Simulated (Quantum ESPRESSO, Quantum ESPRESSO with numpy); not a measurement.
# Band extrema and thermoelectric coefficients of LiHF2, part 6 of 6

Wanted: the gap, valleys, effective masses and constant-relaxation-time transport of LiHF2.

Quantum ESPRESSO 7.5; DFT LDA, scalar-relativistic, plane waves, GBRV ultrasoft pseudopotentials.

So far. Step 4 (Ground state): At this level the gap is 8.20 eV on the k-mesh of the self-consistent run, which can miss the band edges. Step 6 (Bands along a path): On this path the gap is indirect, 8.20 eV, with the valence top at T and the conduction bottom at Γ. The least direct gap is 8.42 eV. The relaxed cell has a = 2.883, c = 13.018 Å (conventional setting).

### 9. Effective masses

The curvature is taken from levels at small steps around each extremum, in 13 directions and at two step lengths.

bands.in

```
&CONTROL
  verbosity = 'high'
  calculation = 'bands'
  prefix      = 'x'
  outdir      = './tmp'
  pseudo_dir  = './pseudo'
/
&SYSTEM
  nbnd = 19
  ibrav       = 0
  nat         = 4
  ntyp        = 3
  ecutwfc     = 45.0
  ecutrho     = 270.0
  occupations = 'fixed'
/
&ELECTRONS
  diago_full_acc = .true.
  diago_thr_init = 1.0d-9
  conv_thr         = 1.0d-12
  mixing_beta      = 0.7
  electron_maxstep = 100
/
ATOMIC_SPECIES
 Li      6.9400  Li.upf
 H       1.0080  H.upf
 F      18.9984  F.upf
CELL_PARAMETERS angstrom
     1.441544658    0.832276197    4.339390720
    -1.441544658    0.832276197    4.339390720
     0.000000000   -1.664552393    4.339390720
ATOMIC_POSITIONS crystal
 Li     0.000000000   0.000000000   0.000000000
 H      0.500000000   0.500000000   0.500000000
 F      0.412503958   0.412503958   0.412503958
 F      0.587496042   0.587496042   0.587496042
K_POINTS crystal
 159
   0.000000000  0.000000000  0.000000000 1
   0.001835432 -0.001835432  0.000000000 1
   0.001059687  0.001059687 -0.002119374 1
   0.005525084  0.005525084  0.005525084 1
   0.002047158 -0.000548534 -0.001498624 1
   0.000548534 -0.002047158  0.001498624 1
   0.005204670  0.002608978  0.003906824 1
  -0.002608978 -0.005204670 -0.003906824 1
      [... 151 more points cut here ...]
```

The run is started by

```
> OMP_NUM_THREADS=1 mpirun -n 4 pw.x -nk 4 -in bands.in > bands.out
```

Log:

```text
[banner, memory and clock lines left out]
Program PWSCF v.7.5

     Atomic positions and unit cell read from directory:
     ./tmp/x.save/

     Message from routine setup:
     using ibrav=0 with symmetry is DISCOURAGED, use correct ibrav instead

     G-vector sticks info

     bravais-lattice index     =            0
     lattice parameter (alat)  =       8.7829  a.u.
     unit-cell volume          =     210.8008 (a.u.)^3
     number of atoms/cell      =            4
     number of atomic types    =            3
     number of electrons       =        18.00
     number of Kohn-Sham states=           19
     kinetic-energy cutoff     =      45.0000  Ry
     charge density cutoff     =     270.0000  Ry
     Exchange-correlation=  SLA  PZ   NOGX NOGC
                           (   1   1   0   0   0   0   0)

     celldm(1)=   8.782866  celldm(2)=   0.000000  celldm(3)=   0.000000
     celldm(4)=   0.000000  celldm(5)=   0.000000  celldm(6)=   0.000000

     crystal axes: (cart. coord. in units of alat)
               a(1) = (   0.310164   0.179073   0.933666 )
               a(2) = (  -0.310164   0.179073   0.933666 )
               a(3) = (   0.000000  -0.358146   0.933666 )

     reciprocal axes: (cart. coord. in units 2 pi/alat)
               b(1) = (  1.612053  0.930719  0.357016 )
               b(2) = ( -1.612053  0.930719  0.357016 )
               b(3) = ( -0.000000 -1.861438  0.357016 )

     PseudoPot. # 1 for Li read from file:
     ./pseudo/Li.upf
     Pseudo is Ultrasoft, Zval =  3.0
     Using radial grid of  751 points,  5 beta functions with:
                l(1) =   0
                l(2) =   0
                l(3) =   0
                l(4) =   1
                l(5) =   1
     Q(r) pseudized with 10 coefficients,  rinner =    1.150   1.150   1.150

     PseudoPot. # 2 for H  read from file:
     ./pseudo/H.upf
     Pseudo is Ultrasoft, Zval =  1.0
     Using radial grid of  615 points,  2 beta functions with:
                l(1) =   0
                l(2) =   0
     Q(r) pseudized with  8 coefficients,  rinner =    0.700

     PseudoPot. # 3 for F  read from file:
     ./pseudo/F.upf
     Pseudo is Ultrasoft, Zval =  7.0
     Using radial grid of  799 points,  4 beta functions with:
                l(1) =   0
                l(2) =   0
                l(3) =   1
                l(4) =   1
     Q(r) pseudized with  8 coefficients,  rinner =    0.950   0.950   0.950

     atomic species   valence    mass     pseudopotential
     Li                3.00     6.94000     Li( 1.00)
     H                 1.00     1.00800     H ( 1.00)
     F                 7.00    18.99840     F ( 1.00)

     12 Sym. Ops., with inversion, found

   Cartesian axes

     site n.     atom                  positions (alat units)
         1        Li     tau(   1) = (   0.0000000   0.0000000   0.0000000  )
         2        H      tau(   2) = (   0.0000000   0.0000000   1.4004984  )
         3        F      tau(   3) = (   0.0000000   0.0000000   1.1554223  )
         4        F      tau(   4) = (   0.0000000   0.0000000   1.6455745  )

   Crystallographic axes

     site n.     atom                  positions (cryst. coord.)
         1        Li     tau(   1) = (  0.0000000  0.0000000  0.0000000  )
         2        H      tau(   2) = (  0.5000000  0.5000000  0.5000000  )
         3        F      tau(   3) = (  0.4125040  0.4125040  0.4125040  )
         4        F      tau(   4) = (  0.5874960  0.5874960  0.5874960  )

     number of k points=   159
                       cart. coord. in units 2pi/alat
        k(    1) = (   0.0000000   0.0000000   0.0000000), wk =   0.0125786
        k(    2) = (   0.0059176  -0.0000000  -0.0000000), wk =   0.0125786
        k(    3) = (   0.0000000   0.0059176  -0.0000000), wk =   0.0125786
        k(    4) = (  -0.0000000  -0.0000000   0.0059176), wk =   0.0125786
        k(    5) = (   0.0041844   0.0041844  -0.0000000), wk =   0.0125786
        k(    6) = (   0.0041844  -0.0041844   0.0000000), wk =   0.0125786
        [...]

                       cryst. coord.
        k(    1) = (   0.0000000   0.0000000   0.0000000), wk =   0.0125786
        k(    2) = (   0.0018354  -0.0018354  -0.0000000), wk =   0.0125786
        k(    3) = (   0.0010597   0.0010597  -0.0021194), wk =   0.0125786
        k(    4) = (   0.0055251   0.0055251   0.0055251), wk =   0.0125786
        k(    5) = (   0.0020472  -0.0005485  -0.0014986), wk =   0.0125786
        k(    6) = (   0.0005485  -0.0020472   0.0014986), wk =   0.0125786
        [...]

     Dense  grid:    15745 G-vectors     FFT dimensions: (  45,  45,  45)

     Smooth grid:     8585 G-vectors     FFT dimensions: (  40,  40,  40)

     Dynamical RAM for                 wfc:       0.31 MB

     Dynamical RAM for     wfc (w. buffer):       0.31 MB

     Dynamical RAM for           str. fact:       0.72 MB

     Dynamical RAM for           local pot:       0.00 MB

     Dynamical RAM for          nlocal pot:       0.44 MB

     Dynamical RAM for                qrad:       1.70 MB

     Dynamical RAM for          rho,v,vnew:       2.81 MB

     Dynamical RAM for           G-vectors:       0.97 MB

     Dynamical RAM for          h,s,v(r/c):       0.07 MB

     Dynamical RAM for          <psi|beta>:       0.01 MB

     Dynamical RAM for                 psi:       0.62 MB

     Dynamical RAM for                hpsi:       0.62 MB

     Dynamical RAM for                spsi:       0.62 MB

     Dynamical RAM for      wfcinit/wfcrot:       0.63 MB

     Dynamical RAM for           addusdens:       3.42 MB

     The potential is recalculated from file :
     ./tmp/x.save/charge-density

     Starting wfcs are   14 randomized atomic wfcs +    5 random wfcs

     Band Structure Calculation
     Davidson diagonalization with overlap

     Computing kpt #:     1  of    40 on this pool

     Computing kpt #:     2  of    40 on this pool

     Computing kpt #:     3  of    40 on this pool

     Computing kpt #:     4  of    40 on this pool

     Computing kpt #:     5  of    40 on this pool

     Computing kpt #:     6  of    40 on this pool

     Computing kpt #:     7  of    40 on this pool

     Computing kpt #:     8  of    40 on this pool

     Computing kpt #:     9  of    40 on this pool

     Computing kpt #:    10  of    40 on this pool

     Computing kpt #:    11  of    40 on this pool

     Computing kpt #:    12  of    40 on this pool

     Computing kpt #:    13  of    40 on this pool

     Computing kpt #:    14  of    40 on this pool

     Computing kpt #:    15  of    40 on this pool

     Computing kpt #:    16  of    40 on this pool

[...]
Computing kpt #:    33  of    40 on this pool

     Computing kpt #:    34  of    40 on this pool

     Computing kpt #:    35  of    40 on this pool

     Computing kpt #:    36  of    40 on this pool

     Computing kpt #:    37  of    40 on this pool

     Computing kpt #:    38  of    40 on this pool

     Computing kpt #:    39  of    40 on this pool

     Computing kpt #:    40  of    40 on this pool

     ethr =  1.00E-09,  avg # of iterations = 35.7

     End of band structure calculation

          k = 0.0000 0.0000 0.0000 (  1073 PWs)   bands (ev):

   -40.0568 -21.7578 -20.2212  -6.7780  -1.2748  -1.2748  -1.1954  -1.1021
    -1.1021   7.3168  12.0777  16.3061  17.7372  19.4480  19.4480  23.3402
    23.3402  25.1109  27.4492

          k = 0.0059-0.0000-0.0000 (  1073 PWs)   bands (ev):

   -40.0568 -21.7578 -20.2212  -6.7779  -1.2751  -1.2749  -1.1956  -1.1021
    -1.1021   7.3171  12.0781  16.3060  17.7369  19.4480  19.4480  23.3342
    23.3403  25.1171  27.4492

          k = 0.0000 0.0059-0.0000 (  1073 PWs)   bands (ev):

   -40.0568 -21.7578 -20.2212  -6.7779  -1.2751  -1.2749  -1.1956  -1.1021
    -1.1021   7.3171  12.0781  16.3060  17.7369  19.4480  19.4480  23.3342
    23.3403  25.1171  27.4490

          k =-0.0000-0.0000 0.0059 (  1073 PWs)   bands (ev):

   -40.0568 -21.7578 -20.2213  -6.7777  -1.2749  -1.2749  -1.1958  -1.1020
    -1.1020   7.3171  12.0774  16.3060  17.7378  19.4479  19.4479  23.3407
    23.3407  25.1112  27.4485

     [... levels at further points cut ...]
          k = 0.0342-0.0342-0.5697 (  1076 PWs)   bands (ev):

   -40.0561 -21.4868 -20.5955  -5.5510  -2.8558  -1.4956  -1.4854  -0.8963
    -0.8829   8.2038  11.7699  14.9050  19.0189  19.0671  21.8019  24.0026
    24.5808  24.8049  26.8127

     XML data file, pseudopotentials, collected wavefunctions
```

Wall time 9.1 s (4 MPI ranks of Intel Xeon 6975P-C (Granite Rapids), shared host); peak memory 0.09 GiB; 36 s of CPU time.

This step gave:

| Property | Result |
| --- | --- |
| gap | 8.198 eV |
| least direct gap at the extrema | 8.419 eV |

Principal masses from central differences at 0.008 and 0.03 1/Å; none where several bands meet, where no mass tensor could be fitted or where the gap at the point is too small for a parabola; 0.04 and 0.08 1/Å away from Γ, extrapolated to zero step, since the plane-wave count jumps with k. Band extrema:

```tsv
band	point	k1	k2	k3	valleys in the zone	degeneracy	E - E_VBM (eV)	direct gap there (eV)	m1 (m_e)	m2 (m_e)	m3 (m_e)	DOS mass of one valley (m_e)	conductivity mass (m_e)	non-parabolicity (1/eV)
conduction	Γ	0	0	0	1	1	8.198	8.419	0.749	0.749	0.795	0.764	0.764	-
valence	(0.38,0.44,0.44)	0.3784	0.4434	0.4434	6	1	0	9.168	1.86	3.73	32.8	6.1	3.58	-
valence	T	-0.5	-0.5	0.5	1	2	-0.0013	9.071	-	-	-	-	-	-
```

Cartesian directions of the cell. Directional masses, by row:

```tsv
band	point	branch from the edge	offset from the edge (eV)	m along 100 (m_e)	m along 010 (m_e)	m along 001 (m_e)	m along 110 (m_e)	m along 101 (m_e)	m along 011 (m_e)	m along 111 (m_e)
conduction	Γ	1	0	0.749	0.749	0.796	0.749	0.771	0.771	0.764
valence	(0.38,0.44,0.44)	1	0	4.74	2.33	5.08	7.65	9.12	3.86	18.6
valence	(0.38,0.44,0.44)	2	0.0891	2.31	4.33	5.4	1.97	2.23	3.47	1.83
valence	T	1	0	12.1	12	5.62	12.1	14.7	4.14	-
valence	T	2	0	1.71	1.71	5.62	1.71	2.25	3.7	1.79
```

The refined gap is 8.198 eV, 4 meV under the value on the ground-state mesh, which misses an extremum.

### 10. Transport from the interpolated bands

The bands are interpolated by star functions and summed on a fine mesh. With rigid bands and one relaxation time τ, the Seebeck coefficient is free of τ and the conductivities scale with it.

This step: DFT LDA, scalar-relativistic, plane waves, GBRV ultrasoft pseudopotentials (Quantum ESPRESSO with numpy post-processing).

This step gave:

```yaml
hole_density_of_states_mass_at_300_k: 12.8 m_e, all valleys
electron_density_of_states_mass_at_300_k: 0.762 m_e, all valleys; rough where light
gap_used: 8.198 eV
```

Rigid bands, constant relaxation time; rows that the mesh does not resolve are left out; y agrees with x. Transport, by row, the first 40 of 48 rows:

```tsv
T (K)	doping (cm^-3, + holes)	mu - E_VBM (eV)	S x (uV/K)	S z (uV/K)	sigma/tau x (1/(Ω m s))	sigma/tau z (1/(Ω m s))	kappa_e/tau x (W/(m K s))	kappa_e/tau z (W/(m K s))	S² sigma/tau x (W/(m K² s))	S² sigma/tau z (W/(m K² s))	R_H, B along z (cm³/C)	Lorenz number (1e-8 V²/K²)	conductivity mass (m_e)	minority/majority carriers	mean S with tau ~ 1/DOS (uV/K)
300	-1.00e21	8.635	-26.2	-21.9	3.37e19	2.64e19	2.44e14	1.90e14	2.31e10	1.26e10	-0.00622	2.4	0.9	9.90e-146	-13.1
300	-3.00e20	8.403	-52.6	-49.3	1.06e19	9.30e18	7.46e13	6.48e13	2.93e10	2.26e10	-0.0208	2.34	0.832	2.60e-141	-30.7
300	-1.00e20	8.294	-98.6	-96.2	3.67e18	3.36e18	2.38e13	2.14e13	3.57e10	3.11e10	-0.0624	2.15	0.79	5.30e-139	-66.7
300	-3.00e19	8.229	-177.2	-175.1	1.12e18	1.04e18	6.64e12	6.05e12	3.52e10	3.19e10	-0.208	1.96	0.772	2.20e-137	-137.2
300	-1.00e19	8.191	-263.5	-261.4	3.75e17	3.49e17	2.13e12	1.95e12	2.60e10	2.39e10	-0.625	1.88	0.769	2.90e-136	-219.1
300	-3.00e18	8.155	-364.1	-362.1	1.12e17	1.05e17	6.28e11	5.75e11	1.49e10	1.38e10	-2.09	1.85	0.768	3.80e-135	-317.5
300	-1.00e18	8.126	-457.9	-455.9	3.75e16	3.50e16	2.08e11	1.91e11	7.86e9	7.28e9	-6.26	1.84	0.768	3.50e-134	-410.6
300	-1.00e17	8.066	-655.9	-653.9	3.75e15	3.50e15	2.08e10	1.90e10	1.61e9	1.50e9	-62.6	1.84	0.768	3.60e-132	-608.3
300	1.00e17	0.2418	992.2	1002	8.44e14	5.64e14	4.30e9	3.12e9	8.31e8	5.66e8	51.8	1.73	3.75	3.60e-132	961.5
300	1.00e18	0.1822	793.8	803.4	8.44e15	5.64e15	4.30e10	3.12e10	5.32e9	3.64e9	5.18	1.73	3.75	3.60e-134	763.1
300	3.00e18	0.1538	699.2	708.7	2.53e16	1.69e16	1.29e11	9.37e10	1.24e10	8.50e9	1.73	1.73	3.75	4.00e-135	668.4
300	1.00e19	0.1226	595.5	605	8.44e16	5.64e16	4.30e11	3.12e11	2.99e10	2.06e10	0.518	1.74	3.75	3.60e-136	564.7
300	3.00e19	0.094	500.9	510.5	2.53e17	1.69e17	1.29e12	9.38e11	6.35e10	4.41e10	0.173	1.74	3.76	4.00e-137	470.2
300	1.00e20	0.0622	397.6	407.2	8.42e17	5.64e17	4.32e12	3.14e12	1.33e11	9.35e10	0.0516	1.75	3.76	3.50e-138	367.1
300	3.00e20	0.0319	304.4	313.9	2.51e18	1.69e18	1.31e13	9.55e12	2.33e11	1.67e11	0.0171	1.77	3.78	3.60e-139	274.1
300	1.00e21	-0.006	205.5	215.3	8.24e18	5.63e18	4.50e13	3.31e13	3.48e11	2.61e11	0.00499	1.86	3.82	2.50e-140	176.1
600	-1.00e21	8.63	-52.3	-43.1	3.36e19	2.60e19	4.76e14	3.54e14	9.19e10	4.84e10	-0.00623	2.34	0.907	9.40e-73	-26.9
600	-3.00e20	8.392	-100.2	-94	1.05e19	9.10e18	1.38e14	1.15e14	1.06e11	8.03e10	-0.0208	2.17	0.841	3.10e-70	-64.1
600	-1.00e20	8.272	-168.4	-163.1	3.60e18	3.23e18	4.38e13	3.75e13	1.02e11	8.59e10	-0.0624	2	0.81	9.50e-69	-124.6
600	-3.00e19	8.185	-260.9	-256.1	1.10e18	9.93e17	1.26e13	1.09e13	7.45e10	6.51e10	-0.208	1.9	0.797	1.70e-67	-213
600	-1.00e19	8.121	-352.2	-347.5	3.66e17	3.33e17	4.15e12	3.60e12	4.54e10	4.03e10	-0.625	1.86	0.793	1.80e-66	-302.8
600	-3.00e18	8.056	-454.7	-450.1	1.10e17	1.00e17	1.24e12	1.07e12	2.27e10	2.03e10	-2.08	1.85	0.792	2.10e-65	-404.7
600	-1.00e18	7.998	-549.1	-544.5	3.67e16	3.34e16	4.12e11	3.58e11	1.11e10	9.91e9	-6.25	1.85	0.792	1.90e-64	-498.8
600	-1.00e17	7.879	-747.3	-742.8	3.67e15	3.34e15	4.12e10	3.58e10	2.05e9	1.84e9	-62.5	1.84	0.792	1.90e-62	-697
600	1.00e17	0.5308	1074	1091	7.72e14	5.72e14	7.28e9	6.39e9	8.91e8	6.81e8	46.6	1.65	4	1.90e-62	1038
600	1.00e18	0.4118	875.5	892.6	7.72e15	5.72e15	7.28e10	6.39e10	5.92e9	4.56e9	4.66	1.65	4	1.90e-64	839.9
600	3.00e18	0.355	780.9	798	2.32e16	1.72e16	2.19e11	1.92e11	1.41e10	1.09e10	1.55	1.65	4	2.10e-65	745.3
600	1.00e19	0.2927	677.1	694.2	7.72e16	5.72e16	7.29e11	6.39e11	3.54e10	2.76e10	0.466	1.65	4	1.90e-66	641.5
600	3.00e19	0.2357	582.5	599.6	2.32e17	1.72e17	2.19e12	1.92e12	7.86e10	6.17e10	0.155	1.65	4	2.10e-67	546.9
600	1.00e20	0.173	479	496.1	7.71e17	5.72e17	7.29e12	6.40e12	1.77e11	1.41e11	0.0465	1.65	4	1.90e-68	443.4
600	3.00e20	0.1147	384.8	402	2.31e18	1.72e18	2.19e13	1.93e13	3.42e11	2.77e11	0.0154	1.66	4.01	2.00e-69	349.3
600	1.00e21	0.0474	282.9	300.2	7.62e18	5.73e18	7.34e13	6.50e13	6.10e11	5.16e11	0.00457	1.68	4.03	1.70e-70	247.8
900	-1.00e21	8.62	-77.2	-62.8	3.35e19	2.53e19	6.93e14	4.80e14	2.00e11	1.00e11	-0.00623	2.24	0.916	2.70e-48	-40.6
900	-3.00e20	8.372	-139.7	-129.7	1.04e19	8.80e18	1.98e14	1.54e14	2.03e11	1.48e11	-0.0208	2.06	0.855	2.20e-46	-94.7
900	-1.00e20	8.235	-217.5	-208.9	3.54e18	3.09e18	6.36e13	5.08e13	1.68e11	1.35e11	-0.0624	1.94	0.83	3.90e-45	-167.4
900	-3.00e19	8.121	-314.6	-306.4	1.07e18	9.46e17	1.87e13	1.50e13	1.06e11	8.88e10	-0.208	1.88	0.821	5.70e-44	-262.1
900	-1.00e19	8.03	-407.2	-399.3	3.58e17	3.17e17	6.18e12	4.99e12	5.94e10	5.05e10	-0.625	1.86	0.818	5.50e-43	-353.9
900	-3.00e18	7.935	-510.3	-502.4	1.08e17	9.53e16	1.85e12	1.50e12	2.80e10	2.41e10	-2.08	1.86	0.817	6.30e-42	-456.7
900	-1.00e18	7.849	-604.8	-596.9	3.59e16	3.18e16	6.16e11	4.98e11	1.31e10	1.13e10	-6.25	1.86	0.816	5.70e-41	-551.1
900	-1.00e17	7.67	-803.1	-795.2	3.59e15	3.18e15	6.16e10	4.98e10	2.31e9	2.01e9	-62.5	1.86	0.816	5.70e-39	-749.4
```

Mean of the diagonal. Seebeck coefficient against p-type doping:

```tsv
p-type doping (cm^-3)	300 K (μV/K)	600 K (μV/K)	900 K (μV/K)
1.0e17	995	1080	1126
1.0e18	797	881	928
3.0e18	702	787	833
1.0e19	599	683	729
3.0e19	504	588	635
1.0e20	401	485	531
3.0e20	308	390	436
1.0e21	209	289	334
```

The density of states has structure finer than the step of the table below, so its rows give means over 0.25 eV, whole bins alone (the curve runs from -1.5 to 9.66 eV). Peaks (eV: height): -0.500: 8.39.

Table of density of states by energy, zero at the valence-band maximum; means over each step:

energy (eV), density of states (states/eV/cell) and a bar:
```
    -1.25       3.99 ##################
    -1.00       4.73 #####################
    -0.75       5.13 #######################
    -0.50       6.68 ##############################
    -0.25       4.03 ##################
     0.00       0.96 ####
     0.25       0.00 
     0.50       0.00 
     0.75       0.00 
     1.00       0.00 
     1.25       0.00 
     1.50       0.00 
     1.75       0.00 
     2.00       0.00 
     2.25       0.00 
     2.50       0.00 
     2.75       0.00 
     3.00       0.00 
     3.25       0.00 
     3.50       0.00 
     3.75       0.00 
     4.00       0.00 
     4.25       0.00 
     4.50       0.00 
     4.75       0.00 
     5.00       0.00 
     5.25       0.00 
     5.50       0.00 
     5.75       0.00 
     6.00       0.00 
     6.25       0.00 
     6.50       0.00 
     6.75       0.00 
     7.00       0.00 
     7.25       0.00 
     7.50       0.00 
     7.75       0.00 
     8.00       0.00 
     8.25       0.03 
     8.50       0.09 
     8.75       0.14 #
     9.00       0.21 #
     9.25       0.27 #
     9.50       0.29 #
```

Settings: bands on 12×12×12 points, 1086 star functions (5 a point), sums on 81×81×81; no shift of the gap.

The thermal density-of-states mass of electrons, 0.76 mₑ, agrees with 0.76 mₑ from the curvature and the valley count.

### 11. Summary of results

```json
{
  "gap": "8.198 eV, indirect",
  "valence-band maximum": "k = (0.38, 0.44, 0.44)",
  "conduction-band minimum": "Γ",
  "electron masses (mₑ)": "0.749, 0.749, 0.795",
  "hole masses (mₑ)": "1.86, 3.73, 32.8",
  "hole valleys": "6",
  "Seebeck coefficient at 300 K, n-type 1e19 cm⁻³ (x, y, z)": "-264, -264, -261 µV/K",
  "Seebeck coefficient at 300 K, p-type 1e19 cm⁻³ (x, y, z)": "596, 596, 605 µV/K"
}
```

**Reading.** LiHF2 has an indirect gap of 8.20 eV at this level, from k = (0.38, 0.44, 0.44) to Γ, with conductivity masses of 0.76 mₑ (from the curvature) for electrons and 3.6 mₑ for holes. The conduction valley is nearly isotropic. At 1e20 cm⁻³ and 300 K the power factor over τ is larger for holes, by a factor of 3.5; equal relaxation times are assumed, which favours heavy bands. Between 1e17 and 1e18 cm⁻³ the Seebeck coefficient of holes falls by 198 µV/K, the (k/e) ln 10 = 198 µV/K a decade of a non-degenerate gas. Holes in wide-gap halides tend to trap themselves and hop, and such crystals are hard to dope, so the p-type rows are formal. Semilocal functionals usually give gaps that are too small, and light masses that are too light along with them. A valley off the symmetry points is so flat that its masses mean little at room temperature.

[Launcher and loader lines and one remark on files are left out of these logs.]

[Logs are printed without paths, hosts, clocks, repeated set-up lines and the standing remarks that a program may print on its own settings, such as how far it seeks lower states.]

[Hosts, paths, dates, database ids (printed as entryN), source tags and the programs' standing remarks are cut or masked in the printed files.]
